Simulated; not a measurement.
# BaSnF6 (R-3):Ba_Sn, thermodynamic levels from a 64-atom cell

Charge states of Ba_Sn in BaSnF6 (R-3), set against the band edges. Model: a cell of 64 host atoms with 1 Sn taken out and 1 Ba put in.

Main program and level: unnamed code; place-levels on PBEsol runs: charge-transition levels and formation energies with image-charge correction and potential alignment at the atomic sites.

## Step 1: The starting structure

The cell holds 64 atoms: 9 Ba, 7 Sn and 48 F. Its edges and angles: a = 9.874 Å, b = 9.874 Å, c = 9.874 Å, α = 97.5°, β = 97.5°, γ = 97.5°. It derives from BaSnF6 (space group R-3). Nearest the centre at fractional (0.750, 0.750, 0.750): Ba58 at 0.00 Å, F61 at 1.98 Å, F63 at 1.98 Å, F62 at 1.98 Å, F59 at 1.98 Å, F60 at 1.98 Å, F64 at 1.98 Å, F52 at 3.65 Å.

Structure file:

```xyz
64
Lattice="7.4210 4.2845 4.9054 -7.4210 4.2845 4.9054 0.0000 -8.5691 4.9054" Properties=species:S:1:pos:R:3 pbc="T T T"
Ba    0.0000    0.0000    0.0000
Sn    0.0000    0.0000    3.6791
F     0.3280   -1.5173    2.4463
F     1.1500    1.0427    2.4463
F     1.4780   -0.4746    4.9118
F    -1.1500   -1.0427    4.9118
F    -0.3280    1.5173    4.9118
F    -1.4780    0.4746    2.4463
Ba    0.0000   -4.2845    2.4527
Sn    0.0000   -4.2845    6.1318
F     0.3280   -5.8018    4.8990
F     1.1500   -3.2418    4.8990
F     1.4780   -4.7591    7.3646
F    -1.1500   -5.3272    7.3646
F    -0.3280   -2.7673    7.3646
F    -1.4780   -3.8100    4.8990
Ba   -3.7105    2.1423    2.4527
Sn   -3.7105    2.1423    6.1318
F    -3.3825    0.6250    4.8990
F    -2.5605    3.1850    4.8990
F    -2.2325    1.6677    7.3646
F    -4.8605    1.0996    7.3646
F    -4.0385    3.6596    7.3646
F    -5.1885    2.6168    4.8990
Ba   -3.7105   -2.1423    4.9054
Sn   -3.7105   -2.1423    8.5845
F    -3.3825   -3.6596    7.3518
F    -2.5605   -1.0996    7.3518
F    -2.2325   -2.6168    9.8173
F    -4.8605   -3.1850    9.8173
F    -4.0385   -0.6250    9.8173
F    -5.1885   -1.6677    7.3518
Ba    3.7105    2.1423    2.4527
Sn    3.7105    2.1423    6.1318
F     4.0385    0.6250    4.8990
F     4.8605    3.1850    4.8990
F     5.1885    1.6677    7.3646
F     2.5605    1.0996    7.3646
F     3.3825    3.6596    7.3646
F     2.2325    2.6168    4.8990
Ba    3.7105   -2.1423    4.9054
Sn    3.7105   -2.1423    8.5845
F     4.0385   -3.6596    7.3518
F     4.8605   -1.0996    7.3518
F     5.1885   -2.6168    9.8173
F     2.5605   -3.1850    9.8173
F     3.3825   -0.6250    9.8173
F     2.2325   -1.6677    7.3518
Ba    0.0000    4.2845    4.9054
Sn    0.0000    4.2845    8.5845
F     0.3280    2.7673    7.3518
F     1.1500    5.3272    7.3518
F     1.4780    3.8100    9.8173
F    -1.1500    3.2418    9.8173
F    -0.3280    5.8018    9.8173
F    -1.4780    4.7591    7.3518
Ba    0.0000    0.0000    7.3582
Ba    0.0000    0.0000   11.0372
F     0.3280   -1.5173    9.8045
F     1.1500    1.0427    9.8045
F     1.4780   -0.4746   12.2700
F    -1.1500   -1.0427   12.2700
F    -0.3280    1.5173   12.2700
F    -1.4780    0.4746    9.8045
```

Known beforehand: the electronic dielectric constant, (2.44, 2.44, 2.55), and the static one, (10.54, 10.54, 10.08), from a response run on this crystal (DFPT, PBEsol) at that run's own cell.

The cell's shortest repeat is 9.9 Å.

## Step 2: What was run first

A transition level is the Fermi level at which two charge states cost the same, so each charge needs its own total energy, at its own relaxed structure.

Each atom starts 0.05 Å or so off its site in a random direction: a symmetric start keeps its symmetry, and would miss off-centre moves and Jahn–Teller distortions. Forces are taken at one point at (¼, ¼, ¼). The cell holds 2 electrons more than the neutral one, with a uniform background that keeps it neutral on the whole.

The sampling was tested on the host first: at the k-points planned (1x1x1 shifted 0.25 0.25 0.25) its energy lies 0.000 eV an atom from the dense-mesh value, under the bound of 0.02 eV set for this test; that bounds the host's error, not the defect's.

One state's input; the others differ in charge, spin, start and seed, and in occupations where the table says so.

File qm2.relax/input.yaml:

```yaml
crystal:
  lattice:
    - [3.71051528, 2.14226698, 2.45272063]
    - [-3.71051528, 2.14226698, 2.45272063]
    - [0.0, -4.28453401, 2.45272058]
  atoms:
    - { symbol: Ba, position: [0.0, 0.0, 0.0] }
    - { symbol: Sn, position: [0.5, 0.5, 0.5] }
    - { symbol: F, position: [0.25862019, 0.17021854, 0.56854978] }
    - { symbol: F, position: [0.56854978, 0.25862019, 0.17021854] }
    - { symbol: F, position: [0.82978146, 0.43145022, 0.74137981] }
    - { symbol: F, position: [0.43145022, 0.74137981, 0.82978146] }
    - { symbol: F, position: [0.74137981, 0.82978146, 0.43145022] }
    - { symbol: F, position: [0.17021854, 0.56854978, 0.25862019] }
  supercell: [2, 2, 2]
  defects: [{ substitution: { at: 57, symbol: Ba } }]
total_charge: -2
basis:
  ecutwfc: 420
  xc_grid: 2
hamiltonian:
  xc: pbesol
kpoints:
  mp_grid: { grid: [1, 1, 1], shift: [0.25, 0.25, 0.25] }
scf:
  occupations: { method: fixed }
  max_iter: 100
output:
  forces: true
  charged_corrections:
    epsilon: [2.44, 2.44, 2.55]
    static_epsilon: [10.54, 10.54, 10.08]
relax:
  f_tol: 0.02
  max_steps: 80
  random_displacement: { amplitude: 0.05, seed: 6409 }
checkpoint:
  write: "../qm2.relax.run"
  compress: false
  write_wavefunctions: true
  write_every: 100000
```

The run is started by

```
dft run input.yaml --threads 4 --pin off --max-ram 7536MiB --backend cpu --events-out ev --progress --plain --runs-dir out
```

The relaxed structure is kept and the sampling changed to a 2×2×2 shifted mesh.

The run of this state that the levels use, under PBEsol:

File qm2.point/input.yaml:

```yaml
crystal:
  checkpoint: "../qm2.relax.run"
  host: checkpoint
total_charge: -2
basis:
  ecutwfc: 420
  xc_grid: 2
hamiltonian:
  xc: pbesol
kpoints:
  mp_grid: { grid: [2, 2, 2], shift: [0.5, 0.5, 0.5] }
scf:
  occupations: { method: fermi_dirac, width: 0.01 }
  max_iter: 100
output:
  forces: true
  eigenvalues: true
  charged_corrections:
    epsilon: [2.44, 2.44, 2.55]
    static_epsilon: [10.54, 10.54, 10.08]
    defect_position: [0.75, 0.75, 0.75]
  eigenstates: { localisation: true }
  populations: true
  band_densities: [{ bands: [v1, v1] }, { bands: [c1, c1] }]
  write_density: true
  write_potential: true
  volumetric_format: npy
checkpoint:
  read: "../qm2.relax.run"
  write: "../qm2.point.run"
  compress: false
  write_wavefunctions: false
  write_every: 100000
```

Relaxations under PBEsol at one point at (¼, ¼, ¼); times on 4 threads of Arm Neoverse V2, shared host:

| charge | moment (μB) | occupations | outcome | steps | largest displacement against the far atoms (Å) | time |
| --- | --- | --- | --- | --- | --- | --- |
| −2 | 0 | fixed | converged | 8 | 0.52 | 1.7 min |
| −1 | 1 | fixed | converged | 7 | 0.48 | 4 min |
| 0 | 0 | fixed | converged | 5 | 0.43 | 83 s |
| 0 | 2 | fixed | not converged | 4 | - | 5.1 min |
| 0 | 2 | fermi-dirac | converged | 7 | 0.44 | 4.8 min |

Single points under PBEsol at a 2×2×2 shifted mesh; times on 4 threads of Arm Neoverse V2, shared host:

| charge | moment (μB) | occupations | outcome | time |
| --- | --- | --- | --- | --- |
| −2 | 0 | fermi-dirac | converged | 88 s |
| −1 | 1 | fermi-dirac | converged | 3.1 min |
| 0 | 0 | fermi-dirac | converged | 1.9 min |
| 0 | 2 | fermi-dirac | converged | 3.9 min |

Distances (Å) from Ba58 to the nearest atoms after relaxation with PBEsol:

| charge | moment (μB) | 1. | 2. | 3. | 4. | 5. | 6. |
| --- | --- | --- | --- | --- | --- | --- | --- |
| −2 | 0 | F 2.48 | F 2.48 | F 2.48 | F 2.48 | F 2.48 | F 2.48 |
| −1 | 1 | F 2.40 | F 2.40 | F 2.40 | F 2.40 | F 2.41 | F 2.41 |
| 0 | 0 | F 2.31 | F 2.31 | F 2.31 | F 2.31 | F 2.31 | F 2.31 |
| 0 | 2 | F 2.37 | F 2.37 | F 2.37 | F 2.37 | F 2.37 | F 2.37 |

## Step 3: place-levels, PBEsol

A charged cell interacts with its images and the background, and its potential has another zero than the host's. place-levels removes the first by a point-charge model, screened by the static dielectric constant since the ions have relaxed around the charge, and the second by comparing potentials at atoms far from the defect.

The host is a run of the defect-free crystal in the same cutoffs, grids and k-points, so that basis and sampling errors cancel in part in the differences. The host is run in a cell of 8 atoms on a matching mesh. Its band edges are searched through the zone by a band path, so the gap is smaller than, or equal to, that on the mesh. Chemical potentials are energies per atom of Sn (alpha-Sn (diamond)) and Ba (bcc), run with the same functional and cutoff.

File levels.point.yaml:

```yaml
host:
  run: host.point.run
states: [qm2.point.run, qm1_M1.point.run, q0.point.run, q0_M2.point.run]
geometry_from:
  qm2.point.run: qm2.relax.run
  qm1_M1.point.run: qm1_M1.relax.run
  q0.point.run: q0.relax.run
  q0_M2.point.run: q0_M2.relax_smeared.run
  host.point.run: host.relax.run
chemical_potentials:
  Sn:
    energy: -5949.752393
    dataset: "<sha256 of the dataset>"
  Ba:
    energy: -5862.611346
    dataset: <sha256 of the dataset>
epsilon: [2.44, 2.44, 2.55]
static_epsilon: [10.54, 10.54, 10.08]
vertical:
  - { from: qm2.point.run, to: qm2.point_neutral.run }
  - { from: qm1_M1.point.run, to: qm1_M1.point_neutral.run }
```

The run is started by

```
dft place-levels levels.point.yaml -- --threads 4 --pin off --max-ram 7536MiB
```

Numbers of over 12 decimals in the logs are rounded to 6 here.

What it wrote:

```text
[... repeated set-up lines and file paths are left out, and long positions are rounded to six places ...]
(0/-1) 0.853 eV above the valence edge, 4.396 eV under the conduction edge
(-1/-2) 1.769 eV above the valence edge, 3.479 eV under the conduction edge
formation energy of charge 0: +3.800 eV with the Fermi level at the valence edge
formation energy of charge -1: +4.653 eV with the Fermi level at the valence edge
formation energy of charge -2: +6.422 eV with the Fermi level at the valence edge
vertical -2 to 0: no energy, since no alignment is typed
  the change from vertical[0].from (qm2.point.run) to vertical[0].to (qm2.point_neutral.run): by its potential at epsilon [2.44, 2.44, 2.55] it stands at 0.750 0.750 0.750, with an rms radius of about 4.1 Å (2.4 2.4 2.4 Å across the planes of the cell's [...]
vertical -1 to 0: no energy, since no alignment is typed
  the change from vertical[1].from (qm1_M1.point.run) to vertical[1].to (qm1_M1.point_neutral.run): by its spins about the atoms it stands at 0.750 0.750 0.751, with an rms radius of about 2.9 Å (1.7 1.7 1.7 Å across the planes of the cell's vectors); [...]
  edges by pbesol, gap 5.249 eV; the host is sampled to repeats of 26.05 Å
  the defect's cells are sampled to repeats of 26.05 Å, like sampling
  charge 0: +0.000 eV for its dipole among its images, +0.000 omitted
  charge -1: -132888.8402 eV with its correction of +0.111 eV, at epsilon [10.54, 10.54, 10.08], aligned at sites: +0.0910 eV, mean over 25 atomic sites at or beyond 4.94 Å from the defect at [0.7500, 0.7500, 0.7500], with +0.000000 for the charge's moments [...]
  charge -2: -132883.7696 eV with its correction of +0.626 eV, at epsilon [10.54, 10.54, 10.08], aligned at sites: +0.0901 eV, mean over 25 atomic sites at or beyond 4.94 Å from the defect at [0.7500, 0.7500, 0.7500], with -0.027738 for the charge's moments [...]
  charge 0: states[3] (q0_M2.point.run) stands 0.044 eV higher, with a moment of 2.00 μB against 0.00
  states[3] (q0_M2.point.run): levels filled in part (TS 0.009 eV): its energy is of no whole electron's
  of states[1] (qm1_M1.point.run): it parts from the run at its places by a charge that spreads by about 1.7 Å along one vector (1.7 Å or more is wide), by the spins about the atoms, where the cell does not tell a trapped carrier from a band state. [...]
  of states[0] (qm2.point.run): it parts from the run at its places by a charge that spreads by about 2.4 Å along one vector (1.7 Å or more is wide), by its potential at epsilon [2.44, 2.44, 2.55], taken for that of held ions (one typed too small widens it), [...]
  of vertical[0].from (qm2.point.run): it parts from the run at its places by a charge that spreads by about 2.4 Å along one vector (1.7 Å or more is wide), by its potential at epsilon [2.44, 2.44, 2.55], taken for that of held ions (one typed too small [...]
  vertical[0].to (qm2.point_neutral.run): levels filled in part (TS 0.022 eV): its energy is of no whole electron's
  of vertical[1].from (qm1_M1.point.run): it parts from the run at its places by a charge that spreads by about 1.7 Å along one vector (1.7 Å or more is wide), by the spins about the atoms, where the cell does not tell a trapped carrier from a band state. [...]
```

Run time: 0.31 s. Hardware: 4 threads of Arm Neoverse V2, shared host.

Under PBEsol the gap is 5.25 eV, (0/−1) 0.85, (−1/−2) 1.77 eV.

Levels between the charges placed, in eV above the valence top:

|  | gap (eV) | (0/−1) | (−1/−2) |
| --- | --- | --- | --- |
| PBEsol | 5.25 | 0.85 | 1.77 |

Corrections by state:

| charge | moment (μB) | image terms and alignment (eV) | band filling (eV) | ε used | over the lowest of its charge, as the program ranks them, band filling apart (eV) |
| --- | --- | --- | --- | --- | --- |
| 0 | 0.0 | 0.000 | - | - | 0.000 |
| −1 | 1.0 | 0.111 | - | principal values (10.08, 10.54, 10.54) | 0.000 |
| −2 | 0.0 | 0.626 | - | principal values (10.08, 10.54, 10.54) | 0.000 |
| 0 | 2.0 | 0.000 | - | - | 0.044 |

The charged structures listed were also run neutral, and place-levels reads from each pair, by the potential or the spins, how wide the charge is by which they differ; that can be the carrier of either run.

| charge | rms radius (Å) | spread where it is widest against the cell (Å) | wide from (Å) | reading |
| --- | --- | --- | --- | --- |
| −1 | 2.9 | 1.69 | 1.68 | wide |
| −2 | 4.1 | 2.37 | 1.68 | wide |

The neutral runs of these pairs need not share the spin of the lowest neutral state, and very wide values only mean spread over the cell.

From the program's caveats on the states, each cut to its opening words:

- charge −1 (1 μB): it parts from the run at its places by a charge that spreads by about 1.7 Å along one vector (1.7 Å or more is wide), by the spins about the atoms, where the [...]
- charge −1 (1 μB): its alignment with the host at atomic sites is doubtful: the mean over the far sites moves by -0.0663 eV from their farther parts to their nearer, more than [...]
- charge −2: it parts from the run at its places by a charge that spreads by about 2.4 Å along one vector (1.7 Å or more is wide), by its potential at epsilon [2.44, 2.44, [...]
- charge −2: its alignment with the host at atomic sites is doubtful: the mean over the far sites moves by -0.1476 eV from their farther parts to their nearer, more than [...]
- charge −2: the far atoms show a dipole or second moment of the defect's charge, for which the correction takes or leaves out 0.055 eV: further moments aren't read, and [...]

Chemical potentials of the elements' reference phases, run alike. Formation energies (elemental references), with the Fermi level at the valence top and at the conduction bottom (gap 5.25 eV):

| charge | at valence top (eV) | at conduction bottom (eV) | correction included (eV) |
| --- | --- | --- | --- |
| 0 | 3.80 | 3.80 | 0.00 |
| −1 | 4.65 | -0.60 | 0.11 |
| −2 | 6.42 | -4.07 | 0.63 |

Fermi level (eV), lowest formation energy (eV) and a bar from the least value:
```
     0.00       3.80 ##############################
     0.48       3.80 ##############################
     0.95       3.70 ##############################
     1.43       3.22 ############################
     1.91       2.61 #########################
     2.38       1.65 ######################
     2.86       0.69 ##################
     3.34      -0.26 ###############
     3.82      -1.21 ###########
     4.30      -2.17 #######
     4.77      -3.12 ####
     5.25      -4.07
```

## Step 4: Levels against the band edges, LDA

LDA on the same structure is run to see how far the result rests on the functional, though not on the errors that semilocal functionals share; the sampling changes too, to one point at (¼, ¼, ¼), so differences hold both changes.

qm2.lda/input.yaml, as its differences from qm2.point/input.yaml of step 2:

```diff
@@ -8,5 +8,5 @@
 hamiltonian:
-  xc: pbesol
+  xc: lda
 kpoints:
-  mp_grid: { grid: [2, 2, 2], shift: [0.5, 0.5, 0.5] }
+  mp_grid: { grid: [1, 1, 1], shift: [0.25, 0.25, 0.25] }
 scf:
@@ -27,5 +27,5 @@
   volumetric_format: npy
+  elf: true
 checkpoint:
-  read: "../qm2.relax.run"
-  write: "../qm2.point.run"
+  write: "../qm2.lda.run"
   compress: false
```

Elapsed: 26 s, on 4 threads; peak memory 1.8 GiB; 1.7 min of CPU time.

File levels.lda.yaml:

```yaml
host:
  run: host.lda.run
states: [qm2.lda.run, qm1_M1.lda.run, q0.lda.run, q0_M2.lda.run]
geometry_from:
  qm2.lda.run: qm2.relax.run
  qm1_M1.lda.run: qm1_M1.relax.run
  q0.lda.run: q0.relax.run
  q0_M2.lda.run: q0_M2.relax_smeared.run
  host.lda.run: host.relax.run
chemical_potentials:
  Sn:
    energy: -5879.513443
    dataset: "<sha256 of the dataset>"
  Ba:
    energy: -5779.583074
    dataset: <sha256 of the dataset>
```

The run is started by

```
dft place-levels levels.lda.yaml -- --threads 4 --pin off --max-ram 7536MiB
```

What it wrote:

```text
(0/-1) 0.914 eV above the valence edge, 4.194 eV under the conduction edge
(-1/-2) 1.752 eV above the valence edge, 3.356 eV under the conduction edge
formation energy of charge 0: +3.536 eV with the Fermi level at the valence edge
formation energy of charge -1: +4.449 eV with the Fermi level at the valence edge
formation energy of charge -2: +6.201 eV with the Fermi level at the valence edge
  edges by lda, gap 5.107 eV; the host is sampled to repeats of 14.84 Å
[... the lines on each state left out ...]
```

It took 0.2 s on 4 threads.

Under LDA the gap is 5.11 eV, (0/−1) 0.91, (−1/−2) 1.75 eV; the stage before (PBEsol, at other k-points) gave a gap of 5.25 eV and levels within 0.06 eV of these.

## Step 5: A changed set-up

In this try the input is made faulty on purpose, to show what that does.

Another version of the file is tried.

levels.try0.yaml is levels.point.yaml with these lines changed:

```diff
-states: [qm2.point.run, qm1_M1.point.run, q0.point.run, q0_M2.point.run]
+states: [qm2.relax.run, qm1_M1.point.run, q0.point.run, q0_M2.point.run]
-  qm2.point.run: qm2.relax.run
```

The run is started by

```
dft place-levels levels.try0.yaml -- --threads 4 --pin off --max-ram 7536MiB
```

What it wrote:

```text
Error: states: the states of charge -2 and -1 were not made alike: the mesh or its shifts (kpoints.further_shifts), scf.occupations
```

Run time: 0.25 s. Hardware: 4 threads of Arm Neoverse V2, shared host.

The change: a state from another k-mesh.

The command refused this file.

## Step 6: The ladder

Levels between neighbouring charges, in eV above each run's own valence top:

|  | gap (eV) | (0/−1) | (−1/−2) | CPU time a state at this stage (restarts are quicker than cold starts) |
| --- | --- | --- | --- | --- |
| PBEsol, 2×2×2 shifted mesh | 5.25 | 0.85 | 1.77 | 10 min |
| LDA on PBEsol structures, (¼, ¼, ¼) | 5.11 | 0.91 | 1.75 | 3.7 min |

## Step 7: Summary of results

```json
{
  "gap of the host": "5.25 eV (PBEsol)",
  "level (0/minus 1)": "0.85 eV above the valence top",
  "level (minus 1/minus 2)": "1.77 eV above the valence top",
  "lowest of the charges placed, just above the valence top (0.02 eV)": "0",
  "lowest of the charges placed, just below the conduction bottom (0.02 eV)": "−2",
  "lowest formation energy at mid-gap of the charges run, elemental references": "1.17 eV"
}
```

**Reading.** Of the charges placed (−2, −1 and 0), the lowest changes at 0.85 eV (0/−1) and 1.77 eV (−1/−2) above the valence top, in a gap of 5.25 eV. Charges above 0 and below −2 were not placed, so these runs say nothing of levels that involve them. States placed: 0 at 0 μB and 2 μB; −1 at 1 μB; −2 at 0 μB. Other spin states or structures, where not listed, weren't placed. The program doubts the alignment of potentials for at least one state, a sign that the cell is small. Keep in mind: PBEsol makes the gap too small and tends to spread out bound carriers; where a gas molecule sets a chemical potential or the host's formation energy, its binding is uncorrected; spin–orbit coupling, which can matter with heavy atoms, is left out.

[Logs are printed without paths, hosts, clocks, repeated set-up lines and the standing remarks that a program may print on its own settings, such as how far it seeks lower states.]

[Hosts, paths, dates, database ids (printed as entryN), source tags and the programs' standing remarks are cut or masked in the printed files.]

[Where a table of states has a column of steps, it counts the stored structures, which are thinned; the runs took as many ionic steps or more.]

[A defect's name tells the site on which it was built; relaxed atoms can leave that site.]

[For some hosts the program warned that the k-mesh of the response run may be too coarse for force constants and the static dielectric constant; such warnings are not shown here.]
